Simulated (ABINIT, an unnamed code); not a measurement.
# Quasiparticle gap of TlBr (Pm-3m) in ABINIT, part 3 of 3

How does a plane-wave GW calculation on TlBr (Pm-3m) run from the first input to the gap?

ABINIT 10.8.3.22 (patched build); PBE and many-body steps on it, plane waves. Known limits of the many-body steps: not at the basis limit; exchange with frozen shells missing; no spin-orbit coupling; coarse k mesh.

So far. Step 3 (Bands along the symmetry lines): The gap is 1.863 eV, as in the run before at this level. Step 4 (Empty states on the mesh, 2×2×2 mesh, 44 bands): On this mesh the gap is 1.863 eV.

## 5. Screening, 2×2×2 mesh, 40 bands, screening to 98 eV

The RPA dielectric matrix is built and inverted for each q.

This step: RPA screening on PBE, plane waves, norm-conserving pseudopotentials.

run.abi reads:

```
acell 3*1.0 Angstrom
rprim 
  3.980000000000 0.000000000000 0.000000000000
  0.000000000000 3.980000000000 0.000000000000
  0.000000000000 0.000000000000 3.980000000000
ntypat 2
znucl 81 35
natom 2
typat 1 2
xred 
  0.000000000000 0.000000000000 0.000000000000
  0.500000000000 0.500000000000 0.500000000000
pp_dirpath "pseudos"
pseudos "Tl.upf, Br.upf"
ecut 27
ngkpt 2 2 2
nshiftk 1
shiftk 0 0 0
kptopt 1
chksymbreak 0
istwfk *1
occopt 1
irdwfk 1
optdriver 3
nband 40
ecuteps 3.6
inclvkb 2
awtr 1
symchi 1
indata_prefix "in"
outdata_prefix "out"
tmpdata_prefix "tmp"
```

The run is started by

```bash
$ abinit run.abi > log
```

Numbers of over 12 decimals in the logs are rounded to 6 here.

The program printed:

```text
.Version 10.8.3.22 of ABINIT. v10.8.2 released Aug 2026.

 Symmetries : space group Pm -3 m (#221); Bravais cP (primitive cubic)
[... echo of the input left out ...]
== DATASET  1 ==================================================================
-   mpi_nproc: 1, omp_nthreads: -1 (-1 if OMP is not activated)

--- !DatasetInfo
iteration_state: {dtset: 1, }
dimensions: {natom: 2, nkpt: 4, mband: 40, nsppol: 1, nspinor: 1, nspden: 1, mpw: 2897, }
cutoff_energies: {ecut:  27.0, pawecutdg:  -1.0, }
electrons: {nelect:   2.00000000E+01, charge:   0.00000000E+00, occopt:   1.00000000E+00, tsmear:   1.00000000E-02, }

 SCREENING: Calculation of the susceptibility and dielectric matrices

 Based on a program developped by R.W. Godby, V. Olevano, G. Onida, and L. Reining.
 Incorporated in ABINIT by V. Olevano, G.-M. Rignanese, and M. Torrent.
.Using double precision arithmetic ; gwpc =  8

[... cell and pseudopotentials left out ...]
--------------------------------------------------------------------------------

 ==== K-mesh for the wavefunctions ====
 Number of points in the irreducible wedge :     4
[... list of points left out ...]
 Together with 48 symmetry operations and time-reversal symmetry
 yields     8 points in the full Brillouin Zone.

 ==== Q-mesh for the screening function ====
 Number of points in the irreducible wedge :     4
[... list of points left out ...]
 Together with 48 symmetry operations and time-reversal symmetry
 yields     8 points in the full Brillouin Zone.

 setmesh: FFT mesh size selected  =    24x   24x   24
          total number of points  =        13824

 vcoul_init : cutoff-mode = AUXILIARY_FUNCTION
 q-points for optical limit:   1
     1)      0.000010    0.000020    0.000030

- screening: taking advantage of time-reversal symmetry
- Maximum band index for partially occupied states nbvw = 10
- Remaining bands to be divided among processors   nbcw = 30
- Number of bands treated by each node ~30

 Number of electrons calculated from density =   20.0000; Expected =   20.0000
 average of density, n =  0.047009
 r_s =    1.7189
 omega_plasma =   20.9145 [eV]

 calculating chi0 at frequencies [eV] :
  1    0.000000E+00    0.000000E+00
  2    0.000000E+00    2.091451E+01

--------------------------------------------------------------------------------
  q-point number  1        q = ( 0.000000, 0.000000, 0.000000) [r.l.u.]
--------------------------------------------------------------------------------
[... chi0 elements left out ...]
 For q-point:  0.000010 0.000020 0.000030
  dielectric constant =  15.9453
  dielectric constant without local fields =  18.1386

  Average fulfillment of the sum rule on Im[epsilon] for q-point    1 :     49.75  [%]
[... wings left out ...]
  q-point number  2        q = ( 0.500000, 0.000000, 0.000000) [r.l.u.]
--------------------------------------------------------------------------------
[... chi0 elements left out ...]
  Average fulfillment of the sum rule on Im[epsilon] for q-point    2 :     68.31  [%]

 [... 2 further q-points ...]
```

Numbers from this step:

| Property | Result |
| --- | --- |
| ε∞ with local fields, on this mesh, along the program's q direction | 15.95 |
| the same without local fields | 18.14 |
| plasma frequency | 20.91 eV |
| plane waves in the screening matrix | 147 |

Local fields lower ε∞ by 12 %. On a Γ-centred mesh this coarse the value itself is usually too large, while a short band sum pulls it down.

## 6. Self-energy, 2×2×2 mesh, 40 bands, screening to 98 eV

The self-energy is evaluated for the states that the input lists, and the levels follow from it, in one-shot runs by the linearised quasiparticle equation.

This step: G0W0 on PBE, plane waves, norm-conserving pseudopotentials.

Changes to run.abi since step 5:

```diff
@@ -23,8 +23,17 @@
 irdwfk 1
-optdriver 3
+optdriver 4
 nband 40
+gwcalctyp 0
+ecutsigx 27
+symsigma 1
+nkptgw 2
+kptgw 
+  0.5000000000 0.0000000000 0.0000000000
+  0.0000000000 0.0000000000 0.0000000000
+bdgw 
+  8 13
+  8 12
 ecuteps 3.6
-inclvkb 2
-awtr 1
-symchi 1
+irdscr 1
+ppmodel 1
 indata_prefix "in"
```

The run is started by

```bash
$ abinit run.abi > log
```

The program printed:

```text
.Version 10.8.3.22 of ABINIT. v10.8.2 released Aug 2026.

 Symmetries : space group Pm -3 m (#221); Bravais cP (primitive cubic)
[... echo of the input left out ...]
== DATASET  1 ==================================================================
-   mpi_nproc: 1, omp_nthreads: -1 (-1 if OMP is not activated)

--- !DatasetInfo
iteration_state: {dtset: 1, }
dimensions: {natom: 2, nkpt: 4, mband: 40, nsppol: 1, nspinor: 1, nspden: 1, mpw: 2897, }
cutoff_energies: {ecut:  27.0, pawecutdg:  -1.0, }
electrons: {nelect:   2.00000000E+01, charge:   0.00000000E+00, occopt:   1.00000000E+00, tsmear:   1.00000000E-02, }

 SIGMA: Calculation of the GW corrections

 Based on a program developped by R.W. Godby, V. Olevano, G. Onida, and L. Reining.
 Incorporated in ABINIT by V. Olevano, G.-M. Rignanese, and M. Torrent.
.Using double precision arithmetic ; gwpc =  8

[... cell and pseudopotentials left out ...]
--------------------------------------------------------------------------------

 ==== K-mesh for the wavefunctions ====
 Number of points in the irreducible wedge :     4
[... list of points left out ...]
 Together with 48 symmetry operations and time-reversal symmetry
 yields     8 points in the full Brillouin Zone.

 ==== Q-mesh for screening function ====
 Number of points in the irreducible wedge :     4
[... list of points left out ...]
 Together with 48 symmetry operations and time-reversal symmetry
 yields     8 points in the full Brillouin Zone.

 vcoul_init : cutoff-mode = AUXILIARY_FUNCTION
 q-points for optical limit:   1
     1)      0.000010    0.000020    0.000030
 setmesh: FFT mesh size selected  =    36x   36x   36
          total number of points  =        46656

 Number of electrons calculated from density =   20.0000; Expected =   20.0000
 average of density, n =  0.047009
 r_s =    1.7189
 omega_plasma =   20.9145 [eV]

 === KS Band Gaps ===
  >>>> For spin  1
   Minimum direct gap =   1.8632 [eV], located at k-point      :   0.5000  0.0000  0.0000
   Fundamental gap    =   1.8632 [eV], Top of valence bands at :   0.5000  0.0000  0.0000
                                       Bottom of conduction at :   0.5000  0.0000  0.0000
 SIGMA fundamental parameters:
 PLASMON POLE MODEL  1
 number of plane-waves for SigmaX                 2897
 number of plane-waves for SigmaC and W            147
 number of plane-waves for wavefunctions          2897
 number of bands                                    40
 number of independent spin polarizations            1
 number of spinorial components                      1
 number of k-points in IBZ                           4
 number of q-points in IBZ                           4
 number of symmetry operations                      48
 number of k-points in BZ                            8
 number of q-points in BZ                            8
 number of frequencies for dSigma/dE                 9
 frequency step for dSigma/dE [eV]                0.25
 number of omega for Sigma on real axis              0
 max omega for Sigma on real axis  [eV]           0.00
 zcut for avoiding poles [eV]                     0.10

 EPSILON^-1 parameters (SCR file):
 dimension of the eps^-1 matrix on file            147
 dimension of the eps^-1 matrix used               147
 number of plane-waves for wavefunctions          2897
 number of bands                                    40
 number of q-points in IBZ                           4
 number of frequencies                               2
 number of real frequencies                          1
 number of imag frequencies                          1

 matrix elements of self-energy operator (all in [eV])

 Perturbative Calculation

--- !SelfEnergy_ee
iteration_state: {dtset: 1, }
kpoint     : [   0.500,    0.000,    0.000, ]
spin       : 1
KS_gap     :    1.863
QP_gap     :    2.271
Delta_QP_KS:    0.407
data: !SigmaeeData |
     Band     E0 <VxcDFT>   SigX SigC(E0)      Z dSigC/dE  Sig(E)    E-E0       E
        8   1.391 -13.101 -16.613   3.423   0.781  -0.280 -13.170  -0.069   1.322
        9   1.391 -13.101 -16.613   3.423   0.781  -0.280 -13.170  -0.069   1.322
       10   2.190 -13.375 -15.870   2.379   0.793  -0.261 -13.467  -0.092   2.099
       11   4.053  -8.537  -5.207  -2.942   0.816  -0.226  -8.221   0.316   4.369
       12   7.964  -9.384  -5.600  -3.086   0.812  -0.232  -8.818   0.566   8.530
       13   7.964  -9.384  -5.600  -3.086   0.812  -0.232  -8.818   0.566   8.530

--- !SelfEnergy_ee
iteration_state: {dtset: 1, }
kpoint     : [   0.000,    0.000,    0.000, ]
spin       : 1
KS_gap     :    8.318
QP_gap     :    9.158
Delta_QP_KS:    0.840
data: !SigmaeeData |
     Band     E0 <VxcDFT>   SigX SigC(E0)      Z dSigC/dE  Sig(E)    E-E0       E
        8   0.893 -12.426 -16.077   3.405   0.781  -0.280 -12.618  -0.192   0.700
        9   0.893 -12.426 -16.077   3.405   0.781  -0.280 -12.618  -0.192   0.700
       10   0.893 -12.426 -16.077   3.405   0.781  -0.280 -12.618  -0.192   0.700
       11   9.211  -7.982  -3.334  -3.852   0.813  -0.229  -7.334   0.647   9.858
       12   9.211  -7.982  -3.334  -3.852   0.813  -0.229  -7.334   0.647   9.858

== END DATASET(S) ==============================================================
================================================================================

 -outvars: echo values of variables after computation  --------
           etotal      0.0000000000E+00
            nband          40
             nkpt           4
          spgroup         221
 [... the other variables as echoed above ...]

 Calculation completed.
```

This step gave:

```
G0W0 gap on the points computed              : 2.270 eV
starting gap on the mesh                     : 1.863 eV
k of the valence top                         : 0.5, 0, 0
k of the conduction bottom                   : 0.5, 0, 0
Z at the valence top                         : 0.793
Z at the conduction bottom                   : 0.816
least direct G0W0 gap on the computed points : 2.270 eV
```

The gap on the mesh goes from 1.86 eV to 2.27 eV, a correction of +0.41 eV.

Limits: finite bands, cutoff and mesh; exchange with frozen shells missing; no spin-orbit coupling; coarse k mesh. v1 is the top filled band, c1 the lowest empty one. The levels before and after the correction (eV, zero at the valence-band top of each column):

|  | conduction bottom | valence top |
| --- | --- | --- |
| Kohn-Sham | 1.86 | 0.00 |
| G0W0 | 2.27 | 0.00 |

|  | level | energy (eV) |
| --- | --- | --- |
| Kohn-Sham | (0.5 0 0) v3-v2 | -0.799 |
| Kohn-Sham | (0.5 0 0) v1 | 0.000 |
| Kohn-Sham | (0.5 0 0) c1 | 1.863 |
| Kohn-Sham | (0.5 0 0) c2-c3 | 5.773 |
| G0W0 | (0.5 0 0) v3-v2 | -0.777 |
| G0W0 | (0.5 0 0) v1 | 0.000 |
| G0W0 | (0.5 0 0) c1 | 2.270 |
| G0W0 | (0.5 0 0) c2-c3 | 6.431 |

## 8. Outcome

- PBE gap: 1.86 eV, direct
- G0W0 gap on the mesh: 2.27 eV
- GW settings: 2×2×2 mesh, 40 bands, screening to 98 eV, Godby-Needs plasmon pole
- known limits: not at the basis limit; exchange with frozen shells missing; no spin-orbit coupling; coarse k mesh

**Reading.** G0W0 moves the gap on the mesh from 1.86 eV to 2.27 eV (+0.41 eV), with Z of 0.79 and 0.82 at the edges. Local fields lower the RPA ε∞ on this mesh from 18.14 to 15.95; a Γ-centred mesh this coarse tends to raise both, most where the direct gap is narrow, while a short band sum lowers them. Only 2 of the mesh's irreducible points were corrected, so a valley elsewhere could overtake. Bands and cutoff are finite, so the gap is not at the basis limit. The miss can reach some tenths of an eV and take either sign; the mesh is an error of its own. In the G0W0 run levels were corrected at 2 k points alone, so a gap called «on the mesh» is the least over those, and an edge elsewhere would be missed. The 2×2×2 mesh is coarse for this cell, which bears on the long-range parts of exchange and screening. Where an edge is built on 6p states of lead, bismuth or thallium, scalar-relativistic gaps usually stand too wide, by a few tenths to over one eV. The norm-conserving file of at least one element keeps a d shell over frozen s and p shells of the same row. Exchange with those shells is missing from the self-energy, an error of 0.3 to 0.9 eV in cases checked, whose sign depends on which edge lies on those atoms. The many-body steps are scalar-relativistic: spin-orbit coupling is not in them.

[Paths, hosts, dates, memory and timing lines, banners, echoed tables and standing remarks are left out of the program output.]

[Logs are printed without paths, hosts, clocks, repeated set-up lines and the standing remarks that a program may print on its own settings, such as how far it seeks lower states.]

[Runs of the session that timed out or met a known fault of the program may be left out.]

[Hosts, paths, dates, database ids (printed as entryN), source tags and the programs' standing remarks are cut or masked in the printed files.]

[G0W0 gaps are taken among the corrected bands and points alone; a level outside them can change the order at an edge.]

[Where the unnamed code stands beside ABINIT at settings called matched, ABINIT's density can come from a denser mesh and the files from another edition; pairs whose starting gaps differed by over 0.03 eV were left out, so agreement reads better than it is.]
